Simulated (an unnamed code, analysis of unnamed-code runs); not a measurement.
**H_C in SiC (F-43m), charge 0**

One charge state (0) of a hydrogen on a lattice site in SiC (F-43m), run in a cell of 54 host atoms with 1 C taken out and 1 H put in.

Calculated with the unnamed code; plane-wave PAW DFT, PBE; relaxation and single points of a defect supercell.

### 1. Starting point

The cell holds 54 atoms: 27 Si, 26 C and 1 H. Its edges and angles: a = 9.290 Å, b = 9.290 Å, c = 9.290 Å, α = 60.0°, β = 60.0°, γ = 60.0°. It derives from SiC (space group F-43m). Nearest the centre at fractional (0.417, 0.417, 0.417): H28 at 0.00 Å, Si27 at 1.90 Å, Si29 at 1.90 Å, Si33 at 1.90 Å, Si45 at 1.90 Å, C16 at 3.10 Å, C24 at 3.10 Å, C12 at 3.10 Å.

The host's dielectric constants go in as inputs: 7.06 for the electrons alone, 10.43 with the ions, computed on the host (DFPT, PBEsol, on the r2SCAN cell), and a cell off the functional's own equilibrium shifts the ionic part.

The cell's shortest repeat is 9.3 Å.

The run is spin-polarised, with the moment locked to 1 μB.

### 2. Geometry, PBE

Each atom starts 0.05 Å or so off its site in a random direction: a symmetric start keeps its symmetry, and would miss off-centre moves and Jahn–Teller distortions. Forces are taken at the zone centre alone. The electron count is odd, so at least one spin is unpaired; this run locks the moment at 1 μB.

File q0_M1.relax_smeared/input.yaml:

```yaml
crystal:
  lattice:
    - [0.0, 6.56908479, 6.56908479]
    - [6.56908479, 0.0, 6.56908479]
    - [6.56908479, 6.56908479, 0.0]
  atoms:
    - { symbol: Si, position: [0.0, 0.0, 0.0] }
    - { symbol: C, position: [0.08333333, 0.08333333, 0.08333333] }
    - { symbol: Si, position: [0.0, 0.0, 0.33333333] }
    - { symbol: C, position: [0.08333333, 0.08333333, 0.41666667] }
    - { symbol: Si, position: [0.0, 0.0, 0.66666667] }
    - { symbol: C, position: [0.08333333, 0.08333333, 0.75] }
    - { symbol: Si, position: [0.0, 0.33333333, 0.0] }
    - { symbol: C, position: [0.08333333, 0.41666667, 0.08333333] }
    - { symbol: Si, position: [0.0, 0.33333333, 0.33333333] }
    - { symbol: C, position: [0.08333333, 0.41666667, 0.41666667] }
    - { symbol: Si, position: [0.0, 0.33333333, 0.66666667] }
    - { symbol: C, position: [0.08333333, 0.41666667, 0.75] }
    - { symbol: Si, position: [0.0, 0.66666667, 0.0] }
    - { symbol: C, position: [0.08333333, 0.75, 0.08333333] }
    - { symbol: Si, position: [0.0, 0.66666667, 0.33333333] }
    - { symbol: C, position: [0.08333333, 0.75, 0.41666667] }
    - { symbol: Si, position: [0.0, 0.66666667, 0.66666667] }
    - { symbol: C, position: [0.08333333, 0.75, 0.75] }
    - { symbol: Si, position: [0.33333333, 0.0, 0.0] }
    - { symbol: C, position: [0.41666667, 0.08333333, 0.08333333] }
    - { symbol: Si, position: [0.33333333, 0.0, 0.33333333] }
    - { symbol: C, position: [0.41666667, 0.08333333, 0.41666667] }
    - { symbol: Si, position: [0.33333333, 0.0, 0.66666667] }
    - { symbol: C, position: [0.41666667, 0.08333333, 0.75] }
    - { symbol: Si, position: [0.33333333, 0.33333333, 0.0] }
    - { symbol: C, position: [0.41666667, 0.41666667, 0.08333333] }
    - { symbol: Si, position: [0.33333333, 0.33333333, 0.33333333] }
    - { symbol: H, position: [0.41666667, 0.41666667, 0.41666667] }
    - { symbol: Si, position: [0.33333333, 0.33333333, 0.66666667] }
    - { symbol: C, position: [0.41666667, 0.41666667, 0.75] }
    - { symbol: Si, position: [0.33333333, 0.66666667, 0.0] }
    - { symbol: C, position: [0.41666667, 0.75, 0.08333333] }
    - { symbol: Si, position: [0.33333333, 0.66666667, 0.33333333] }
    - { symbol: C, position: [0.41666667, 0.75, 0.41666667] }
    - { symbol: Si, position: [0.33333333, 0.66666667, 0.66666667] }
    - { symbol: C, position: [0.41666667, 0.75, 0.75] }
    - { symbol: Si, position: [0.66666667, 0.0, 0.0] }
    - { symbol: C, position: [0.75, 0.08333333, 0.08333333] }
    - { symbol: Si, position: [0.66666667, 0.0, 0.33333333] }
    - { symbol: C, position: [0.75, 0.08333333, 0.41666667] }
    - { symbol: Si, position: [0.66666667, 0.0, 0.66666667] }
    - { symbol: C, position: [0.75, 0.08333333, 0.75] }
    - { symbol: Si, position: [0.66666667, 0.33333333, 0.0] }
    - { symbol: C, position: [0.75, 0.41666667, 0.08333333] }
    - { symbol: Si, position: [0.66666667, 0.33333333, 0.33333333] }
    - { symbol: C, position: [0.75, 0.41666667, 0.41666667] }
    - { symbol: Si, position: [0.66666667, 0.33333333, 0.66666667] }
    - { symbol: C, position: [0.75, 0.41666667, 0.75] }
    - { symbol: Si, position: [0.66666667, 0.66666667, 0.0] }
    - { symbol: C, position: [0.75, 0.75, 0.08333333] }
    - { symbol: Si, position: [0.66666667, 0.66666667, 0.33333333] }
    - { symbol: C, position: [0.75, 0.75, 0.41666667] }
    - { symbol: Si, position: [0.66666667, 0.66666667, 0.66666667] }
    - { symbol: C, position: [0.75, 0.75, 0.75] }
  host:
    repeats: [3, 3, 3]
    atoms:
      - { symbol: Si, position: [0.0, 0.0, 0.0] }
      - { symbol: C, position: [0.25, 0.25, 0.25] }
basis:
  ecutwfc: 420
  xc_grid: 2
hamiltonian:
  xc: pbe
  pseudopotentials: { kind: paw, paw: { folder: soft_1 } }
kpoints:
  mp_grid: { grid: [1, 1, 1] }
magnetization:
  spin_polarized: true
  initial_magnetization: 1
  spin_locking: { lock_magnetization: hard }
scf:
  occupations: { method: fermi_dirac, width: 0.01 }
  max_iter: 60
output:
  forces: true
  charged_corrections:
    epsilon: 7.06
    static_epsilon: 10.43
    defect_position: [0.416667, 0.416667, 0.416667]
relax:
  f_tol: 0.01
  max_steps: 80
  random_displacement: { amplitude: 0.05, seed: 8309 }
checkpoint:
  write: "../q0_M1.relax_smeared.run"
  compress: false
  write_wavefunctions: true
  write_every: 100000
```

Launch:

```bash
> dft run input.yaml --threads 4 --pin off --max-ram 7536MiB --backend cpu --events-out ev --progress --plain --runs-dir out
```

Numbers of over 12 decimals in the logs are rounded to 6 here.

What it wrote:

```text
[... repeated set-up lines and file paths are left out, and long positions are rounded to six places ...]
Engine: dft, aarch64-unknown-linux-gnu
Pseudopotentials: kind: paw
Pseudopotential: Si, paw, valence charge 4, recommended cutoff 420 eV (normal), soft_1/Si.paw
Pseudopotential: C, paw, valence charge 4, recommended cutoff 420 eV (normal), soft_1/C.paw
Pseudopotential: H, paw, valence charge 1, recommended cutoff 420 eV (normal), soft_1/H.paw
Functional definition: PBE
  parameter kappa = 0.804
  parameter beta = 0.066725
  exchange = pbe_x(kappa = kappa, mu = beta*pi^2/3)
  correlation = pbe_c(beta = beta)
Crystal: 54 atoms, lattice volume = 566.950 Å³
Basis set: ecut = 420 eV, 11017 PW (Γ), exchange–correlation on 128×128×128 points (8 copies of the dense FFT grid, shifted against one another)
Bands: 161, of which v1, the nominal top of the filled ones, is band 107 counted from 1 (106 counted from 0)
Symmetry: 1 space group operations
k-points: 1
Non-local potential: Si, projectors of the file, l = 0: 2, l = 1: 2, l = 2: 1
Non-local potential: C, projectors of the file, l = 0: 2, l = 1: 2, l = 2: 1
Non-local potential: H, projectors of the file, l = 0: 2, l = 1: 1
PAW form: soft (Blöchl's): semilocal exchange-correlation on the pseudo side does not see the compensation charge
PAW one-centre angular grid: Si, 110 points (default); XC on 64 Gauss nodes
PAW one-centre angular grid: C, 110 points (default); XC on 64 Gauss nodes
PAW one-centre angular grid: H, 110 points (default); XC on 64 Gauss nodes
Initial density: superposition of atomic densities (chi_scale 0.1, normalization cell)
Starting moments: Σ|m| = 1 μB on 54 of 54 sites
Initial wavefunctions: pseudopotential atomic-orbital guess
Functional: x = pbe(κ = 0.804, μ = 0.219515), c = pbe(β = 0.066725)
SCF iter   1: F=—  HF=-23750.239906 eV  |F-HF|=—  |Δ(HF+E_count)|=         —  Δρ=7.69e-2 (↑7.62e-2 ↓7.69e-2)  dr2=1.67e2  dr2_m=3.89e-2  M=1.000 μB ∫|m|=1.004 μB  β_m=0.30  ethr=3.10e-3  ⟨swp⟩=6.0  Hψ=1474  notcnv=0  defer=43
preconditioner: auto → Kerker (q_TF=auto, 2.318 Å⁻¹)  [metal: Δε(μ)=0.012 eV  Ē_g=12.390 eV  σ=0.010 eV  W_gap=0.29  n_scr=112 (ndim 8)  ℏωp=22.8 eV  f_vac=0.000  D(μ)=45.68/eV (n_scr^D=530)]
spin=Collinear: Kerker preconditioning applied to the charge; magnetization (m = ρ↑ − ρ↓) channel mixes plain (no charge-response kernel on spin).
SCF iter   2: F=—  HF=-23717.131737 eV  |F-HF|=—  |Δ(HF+E_count)|=    3.31e1  Δρ=4.78e-2 (↑4.73e-2 ↓4.78e-2)  dr2=6.47e1  dr2_m=2.20e-2  M=1.000 μB ∫|m|=1.016 μB  β_m=0.53  ethr=3.10e-3  ⟨swp⟩=3.0  Hψ=612  notcnv=0  defer=94
SCF iter   3: F=—  HF=-23697.851846 eV  |F-HF|=—  |Δ(HF+E_count)|=    1.93e1  Δρ=1.25e-2 (↑1.25e-2 ↓1.17e-2)  dr2=2.41e0  dr2_m=3.89e-2  M=1.000 μB ∫|m|=1.868 μB  β_m=0.77  ethr=3.10e-3  ⟨swp⟩=3.0  Hψ=611  notcnv=0  defer=94
SCF iter   4: F=—  HF=-23697.828446 eV  |F-HF|=—  |Δ(HF+E_count)|=   2.34e-2  Δρ=3.34e-3 (↑3.34e-3 ↓2.98e-3)  dr2=2.50e-1  dr2_m=6.28e-3  M=1.000 μB ∫|m|=2.120 μB  β_m=0.78  ethr=1.13e-3  ⟨swp⟩=4.0  Hψ=592  notcnv=0  defer=80
SCF iter   5: F=—  HF=-23697.859567 eV  |F-HF|=—  |Δ(HF+E_count)|=   3.11e-2  Δρ=1.49e-3 (↑1.49e-3 ↓1.36e-3)  dr2=8.13e-2  dr2_m=9.43e-4  M=1.000 μB ∫|m|=2.200 μB  β_m=0.73  ethr=1.18e-4  ⟨swp⟩=3.5  Hψ=459  notcnv=0  defer=80
SCF iter   6: F=—  HF=-23697.860684 eV  |F-HF|=—  |Δ(HF+E_count)|=   1.12e-3  Δρ=1.06e-3 (↑1.06e-3 ↓5.75e-4)  dr2=1.57e-2  dr2_m=1.33e-3  M=1.000 μB ∫|m|=2.178 μB  β_m=0.78  ethr=3.82e-5  ⟨swp⟩=3.0  Hψ=420  notcnv=0  defer=80
SCF iter   7: F=—  HF=-23697.864500 eV  |F-HF|=—  |Δ(HF+E_count)|=   3.82e-3  Δρ=6.25e-4 (↑6.25e-4 ↓3.74e-4)  dr2=3.93e-3  dr2_m=8.03e-4  M=1.000 μB ∫|m|=2.174 μB  β_m=0.89  ethr=7.37e-6  ⟨swp⟩=3.5  Hψ=455  notcnv=0  defer=80
SCF iter   8: F=—  HF=-23697.867441 eV  |F-HF|=—  |Δ(HF+E_count)|=   2.94e-3  Δρ=5.30e-4 (↑5.30e-4 ↓2.47e-4)  dr2=1.47e-3  dr2_m=7.12e-4  M=1.000 μB ∫|m|=2.180 μB  β_m=0.94  ethr=1.85e-6  ⟨swp⟩=3.0  Hψ=484  notcnv=0  defer=80
SCF iter   9: F=—  HF=-23697.875163 eV  |F-HF|=—  |Δ(HF+E_count)|=   7.72e-3  Δρ=3.82e-4 (↑3.82e-4 ↓3.20e-4)  dr2=7.76e-4  dr2_m=5.41e-4  M=1.000 μB ∫|m|=2.207 μB  β_m=0.97  ethr=6.90e-7  ⟨swp⟩=4.0  Hψ=759  notcnv=0  defer=80
SCF iter  10: F=—  HF=-23697.879868 eV  |F-HF|=—  |Δ(HF+E_count)|=   4.71e-3  Δρ=3.42e-4 (↑3.42e-4 ↓2.72e-4)  dr2=4.45e-4  dr2_m=4.29e-4  M=1.000 μB ∫|m|=2.221 μB  β_m=0.99  ethr=3.65e-7  ⟨swp⟩=4.0  Hψ=676  notcnv=0  defer=80
SCF iter  11: F=—  HF=-23697.882081 eV  |F-HF|=—  |Δ(HF+E_count)|=   2.21e-3  Δρ=3.23e-4 (↑3.23e-4 ↓2.39e-4)  dr2=3.19e-4  dr2_m=3.76e-4  M=1.000 μB ∫|m|=2.222 μB  β_m=0.23  ethr=2.09e-7  ⟨swp⟩=3.0  Hψ=649  notcnv=0  defer=80
SCF iter  12: F=—  HF=-23697.884567 eV  |F-HF|=—  |Δ(HF+E_count)|=   2.49e-3  Δρ=2.44e-4 (↑2.40e-4 ↓2.44e-4)  dr2=2.80e-4  dr2_m=2.66e-4  M=1.000 μB ∫|m|=2.230 μB  β_m=1.00  ethr=1.50e-7  ⟨swp⟩=3.0  Hψ=664  notcnv=0  defer=80
SCF iter  13: F=—  HF=-23697.888799 eV  |F-HF|=—  |Δ(HF+E_count)|=   4.23e-3  Δρ=2.38e-4 (↑2.38e-4 ↓2.26e-4)  dr2=1.16e-3  dr2_m=1.41e-4  M=1.000 μB ∫|m|=2.245 μB  β_m=1.00  ethr=1.32e-7  ⟨swp⟩=4.0  Hψ=926  notcnv=0  defer=80  recentre
SCF iter  14: F=—  HF=-23697.886866 eV  |F-HF|=—  |Δ(HF+E_count)|=   1.93e-3  Δρ=6.68e-4 (↑6.68e-4 ↓2.66e-4)  dr2=6.91e-3  dr2_m=5.94e-4  M=1.000 μB ∫|m|=2.202 μB  β_m=0.74  ethr=1.32e-7  ⟨swp⟩=4.0  Hψ=865  notcnv=0  defer=80
SCF iter  15: F=—  HF=-23697.889438 eV  |F-HF|=—  |Δ(HF+E_count)|=   2.57e-3  Δρ=3.18e-4 (↑3.18e-4 ↓1.50e-4)  dr2=1.43e-3  dr2_m=1.70e-4  M=1.000 μB ∫|m|=2.219 μB  β_m=0.87  ethr=1.32e-7  ⟨swp⟩=4.0  Hψ=889  notcnv=0  defer=80
SCF iter  16: F=—  HF=-23697.890369 eV  |F-HF|=—  |Δ(HF+E_count)|=   9.31e-4  Δρ=9.98e-5 (↑9.98e-5 ↓9.36e-5)  dr2=3.65e-4  dr2_m=8.78e-6  M=1.000 μB ∫|m|=2.242 μB  β_m=0.93  ethr=1.32e-7  ⟨swp⟩=4.0  Hψ=845  notcnv=0  defer=80
SCF iter  17: F=—  HF=-23697.890359 eV  |F-HF|=—  |Δ(HF+E_count)|=   1.01e-5  Δρ=1.10e-4 (↑1.10e-4 ↓8.43e-5)  dr2=3.38e-4  dr2_m=1.32e-5  M=1.000 μB ∫|m|=2.243 μB  β_m=0.97  ethr=1.32e-7  ⟨swp⟩=2.0  Hψ=324  notcnv=0  defer=80
SCF iter  18: F=—  HF=-23697.890362 eV  |F-HF|=—  |Δ(HF+E_count)|=   2.84e-6  Δρ=4.10e-5 (↑4.10e-5 ↓3.21e-5)  dr2=3.54e-5  dr2_m=2.83e-6  M=1.000 μB ∫|m|=2.238 μB  β_m=0.98  ethr=1.32e-7  ⟨swp⟩=2.0  Hψ=427  notcnv=0  defer=80
SCF iter  19: F=—  HF=-23697.890368 eV  |F-HF|=—  |Δ(HF+E_count)|=   6.39e-6  Δρ=3.29e-5 (↑3.29e-5 ↓2.17e-5)  dr2=1.14e-5  dr2_m=2.74e-6  M=1.000 μB ∫|m|=2.238 μB  β_m=0.99  ethr=1.66e-8  ⟨swp⟩=3.0  Hψ=521  notcnv=0  defer=80
[...]
relax step   6: F+E_penalty+E_count = -23701.16755455 eV  Δ(F+E_penalty+E_count) = -3.728e-1 eV  max|allowed force component| = 5.837e-1 eV/Å  Δτ_max = 0.2000 Å  (7 SCF iters, dr2 threshold 1.00e-4 eV, accepted)
relax step   7: F+E_penalty+E_count = -23701.24062800 eV  Δ(F+E_penalty+E_count) = -7.307e-2 eV  max|allowed force component| = 5.163e-1 eV/Å  Δτ_max = 0.1175 Å  (6 SCF iters, dr2 threshold 4.72e-5 eV, accepted)
relax step   8: F+E_penalty+E_count = -23701.26921621 eV  Δ(F+E_penalty+E_count) = -2.859e-2 eV  max|allowed force component| = 5.772e-1 eV/Å  Δτ_max = 0.2000 Å  (6 SCF iters, dr2 threshold 3.69e-5 eV, accepted)
relax step   9: F+E_penalty+E_count = -23701.27194336 eV  Δ(F+E_penalty+E_count) = -2.727e-3 eV  max|allowed force component| = 6.546e-1 eV/Å  Δτ_max = 0.2000 Å  (6 SCF iters, dr2 threshold 1.00e-4 eV, accepted)
relax step  10: F+E_penalty+E_count = -23701.36531519 eV  Δ(F+E_penalty+E_count) = -9.337e-2 eV  max|allowed force component| = 2.806e-1 eV/Å  Δτ_max = 0.1189 Å  (6 SCF iters, dr2 threshold 1.00e-4 eV, accepted)
relax step  11: F+E_penalty+E_count = -23701.38687174 eV  Δ(F+E_penalty+E_count) = -2.156e-2 eV  max|allowed force component| = 1.287e-1 eV/Å  Δτ_max = 0.0881 Å  (5 SCF iters, dr2 threshold 1.45e-5 eV, accepted)
relax step  12: F+E_penalty+E_count = -23701.41703807 eV  Δ(F+E_penalty+E_count) = -3.017e-2 eV  max|allowed force component| = 1.226e-1 eV/Å  Δτ_max = 0.1796 Å  (6 SCF iters, dr2 threshold 3.04e-6 eV, accepted)
relax step  13: F+E_penalty+E_count = -23701.44333420 eV  Δ(F+E_penalty+E_count) = -2.630e-2 eV  max|allowed force component| = 1.153e-1 eV/Å  Δτ_max = 0.1961 Å  (7 SCF iters, dr2 threshold 3.16e-6 eV, accepted)
relax step  14: F+E_penalty+E_count = -23701.44828515 eV  Δ(F+E_penalty+E_count) = -4.951e-3 eV  max|allowed force component| = 2.438e-1 eV/Å  Δτ_max = 0.1795 Å  (7 SCF iters, dr2 threshold 1.18e-5 eV, accepted)
relax step  15: F+E_penalty+E_count = -23701.45785318 eV  Δ(F+E_penalty+E_count) = -9.568e-3 eV  max|allowed force component| = 1.016e-1 eV/Å  Δτ_max = 0.0776 Å  (5 SCF iters, dr2 threshold 5.26e-5 eV, accepted)
relax step  16: F+E_penalty+E_count = -23701.45919654 eV  Δ(F+E_penalty+E_count) = -1.343e-3 eV  max|allowed force component| = 4.155e-2 eV/Å  Δτ_max = 0.0192 Å  (5 SCF iters, dr2 threshold 1.79e-6 eV, accepted)
relax step  17: F+E_penalty+E_count = -23701.45953796 eV  Δ(F+E_penalty+E_count) = -3.414e-4 eV  max|allowed force component| = 1.276e-2 eV/Å  Δτ_max = 0.0084 Å  (6 SCF iters, dr2 threshold 2.89e-7 eV, accepted)
SCF iter   1: F=—  HF=-23701.459215 eV  |F-HF|=—  |Δ(HF+E_count)|=         —  Δρ=6.03e-5 (↑5.80e-5 ↓6.03e-5)  dr2=7.26e-5  dr2_m=2.94e-8  M=1.000 μB ∫|m|=1.152 μB  β_m=0.30  ethr=4.22e-7  ⟨swp⟩=4.0  Hψ=750  notcnv=0  defer=94
SCF iter   2: F=—  HF=-23701.459587 eV  |F-HF|=—  |Δ(HF+E_count)|=   3.72e-4  Δρ=4.29e-5 (↑4.11e-5 ↓4.29e-5)  dr2=3.60e-5  dr2_m=1.74e-8  M=1.000 μB ∫|m|=1.152 μB  β_m=0.65  ethr=3.41e-8  ⟨swp⟩=2.0  Hψ=374  notcnv=0  defer=94
SCF iter   3: F=—  HF=-23701.459576 eV  |F-HF|=—  |Δ(HF+E_count)|=   1.04e-5  Δρ=4.45e-6 (↑4.41e-6 ↓4.45e-6)  dr2=3.67e-7  dr2_m=2.48e-9  M=1.000 μB ∫|m|=1.152 μB  β_m=0.67  ethr=1.69e-8  ⟨swp⟩=2.5  Hψ=390  notcnv=0  defer=94
iter 4 did not close the SCF: its close was put off for a magnetic moment that had not settled (scf_convergence_deferred on its scf_iter line)
SCF iter   4: F=-23701.459576 eV  HF=-23701.459576 eV  |F-HF|=4.62e-10  |Δ(HF+E_count)|=   4.53e-8  Δρ=1.67e-6 (↑1.67e-6 ↓1.60e-6)  dr2=4.78e-8  dr2_m=7.44e-10  M=1.000 μB ∫|m|=1.152 μB  β_m=0.82  ethr=4.69e-11  ⟨swp⟩=4.0  Hψ=951  notcnv=0
SCF iter   5: F=-23701.459576 eV  HF=-23701.459576 eV  |F-HF|=2.07e-10  |Δ(HF+E_count)|=   8.36e-9  Δρ=3.18e-7 (↑3.18e-7 ↓2.93e-7)  dr2=2.21e-9  dr2_m=4.14e-11  M=1.000 μB ∫|m|=1.152 μB  ethr=2.24e-11  ⟨swp⟩=2.0  Hψ=922  notcnv=0
SCF 18 converged in 5 iterations: F = -23701.459576 eV  dr2 = 2.21e-9
relax step  18: F+E_penalty+E_count = -23701.45957636 eV  Δ(F+E_penalty+E_count) = -3.841e-5 eV  max|allowed force component| = 7.552e-3 eV/Å  Δτ_max = 0.0032 Å  (5 SCF iters, accepted)
NSCF: frozen V_eff on 1 k-points
the band table was solved once a step of the walk had ended and its energy, with any forces and stress, was formed, with the checks that follow a solve (1674 applications of the Hamiltonian). They found nothing against the state; [...]
SCF converged after 5 iterations
Magnetization: 1.0000 μB (107.0000 up, 106.0000 down)
Absolute magnetization: 1.1559 μB (∫|ρ↑−ρ↓|, with the PAW one-centre terms)
Spin contamination: 0.0026 ħ² per cell (⟨S²⟩ above its minimum at these occupations)
Per-site moments (μB) at R_I (Å): [(1.895431992555819e-5, 0.782146), (0.0029654, 0.781539), (0.00484361, 0.773439), [... 51 left out ...]
Free energy (F): -23701.459576 eV
Harris-Foulkes:  -23701.459576 eV  (|F-HF|=2.07e-10)
Internal energy: -23701.459576 eV  (E = F + TS)
E sigma→0 (E₀):  -23701.459576 eV
Fermi energy:    11.340916 (↑ 11.424974, ↓ 10.696816) eV
--- Per-component energies (eV) ---
  E_band       = 742.541198
  E_kinetic    = 3548.311913
  E_local      = -2712.928867  (includes V_loc(G=0)·N_el)
  E_nonlocal   = 1181.259511
  E_hartree    = 927.207843
  E_xc         = -2806.884968
  E_vxc        = -2878.380052  (∫ρ·V_xc dr)
  E_paw        = -16417.868371  (= ΣΔE_a)
  E_vpaw       = -250.137729  (= ΣTr[D̂ρ^β])
  E_aug_tail   = 0.000271  (compensation charges beyond the density's cutoff)
  E_ewald      = -7420.556908
  E_smearing   = -0.000000  (= −TS)
  E_closure    = 0.000000  (closes the sum)
  Σ components = -23701.459576   (vs F -23701.459576, Δ=0.00e0)
--- Forces (eV/Å), atoms counted from 1 ---
  atom   1  Si    -0.00120179     0.00115049     0.00129574
  atom   2  C      0.00051830    -0.00016256     0.00045718
  [... 9 atoms left out ...]
  atom  12  C      0.00157713     0.00137338    -0.00099558
  [... 3 atoms left out ...]
  atom  16  C      0.00098272    -0.00047144     0.00123508
  [... 7 atoms left out ...]
  atom  24  C      0.00141448     0.00009237    -0.00030270
  [... 2 atoms left out ...]
  atom  27  Si    -0.00149993     0.00268464     0.00233766
  atom  28  H      0.00151372    -0.00755150    -0.00325205
  atom  29  Si    -0.00278779     0.00018107     0.00280970
  atom  30  C      0.00080199     0.00092630    -0.00221180
  [... 1 atom left out ...]
  atom  32  C      0.00000690     0.00002309    -0.00043299
  atom  33  Si    -0.00164042     0.00329058     0.00074542
  [... 11 atoms left out ...]
  atom  45  Si    -0.00009086     0.00163516     0.00147721
  [... 9 atoms left out ...]
  max |Σ_I F_I| component: 1.05e-5 eV/Å
--- Band table (eV) ---
  k-point 0 ↑: bands = ["-6.0522", "-4.2007", "-4.1054", "-4.0674", [... 153 left out ...] "16.9001", "16.9780", "17.1341", "17.9947"]
  k-point 0 ↓: bands = ["-6.0246", "-4.1366", "-4.0820", "-4.0571", [... 153 left out ...] "16.9901", "17.0303", "17.1912", "18.1363"]
--- Relaxed structure (18 steps of the walk, 18 accepted, 0 SCFs on fresh bases) ---
  F+E_penalty+E_count = -23701.45957636 eV   max|allowed force component| = 7.552e-3 eV/Å
  atoms:
    - { symbol: Si, position: [-0.002170, 0.003840, 0.001908] }
    - { symbol: C, position: [0.082737, 0.086533, 0.084600] }
    [... 9 atoms left out ...]
    - { symbol: C, position: [0.082887, 0.420450, 0.748097] }
    [... 3 atoms left out ...]
    - { symbol: C, position: [0.082883, 0.750034, 0.418515] }
    [... 7 atoms left out ...]
    - { symbol: C, position: [0.417359, 0.087403, 0.747147] }
    [... 2 atoms left out ...]
    - { symbol: Si, position: [0.324349, 0.317853, 0.315917] }
    - { symbol: H, position: [0.527274, 0.305748, 0.303952] }
    - { symbol: Si, position: [0.330256, 0.337725, 0.671875] }
    - { symbol: C, position: [0.415265, 0.420571, 0.750592] }
    [... 1 atom left out ...]
    - { symbol: C, position: [0.417355, 0.749089, 0.085468] }
    - { symbol: Si, position: [0.330256, 0.673798, 0.335790] }
    [... 11 atoms left out ...]
    - { symbol: Si, position: [0.675699, 0.325597, 0.323665] }
    [... 9 atoms left out ...]
```

Elapsed: 99 s, on 4 threads of Arm Neoverse V1, shared host; peak memory 0.88 GiB.

(Part 1 of 2 ends here.)

[Logs are printed without paths, hosts, clocks, repeated set-up lines and the standing remarks that a program may print on its own settings, such as how far it seeks lower states.]

[Hosts, paths, dates, database ids (printed as entryN), source tags and the programs' standing remarks are cut or masked in the printed files.]

[A defect's name tells the site on which it was built; relaxed atoms can leave that site.]

[For some hosts the program warned that the k-mesh of the response run may be too coarse for force constants and the static dielectric constant; such warnings are not shown here.]
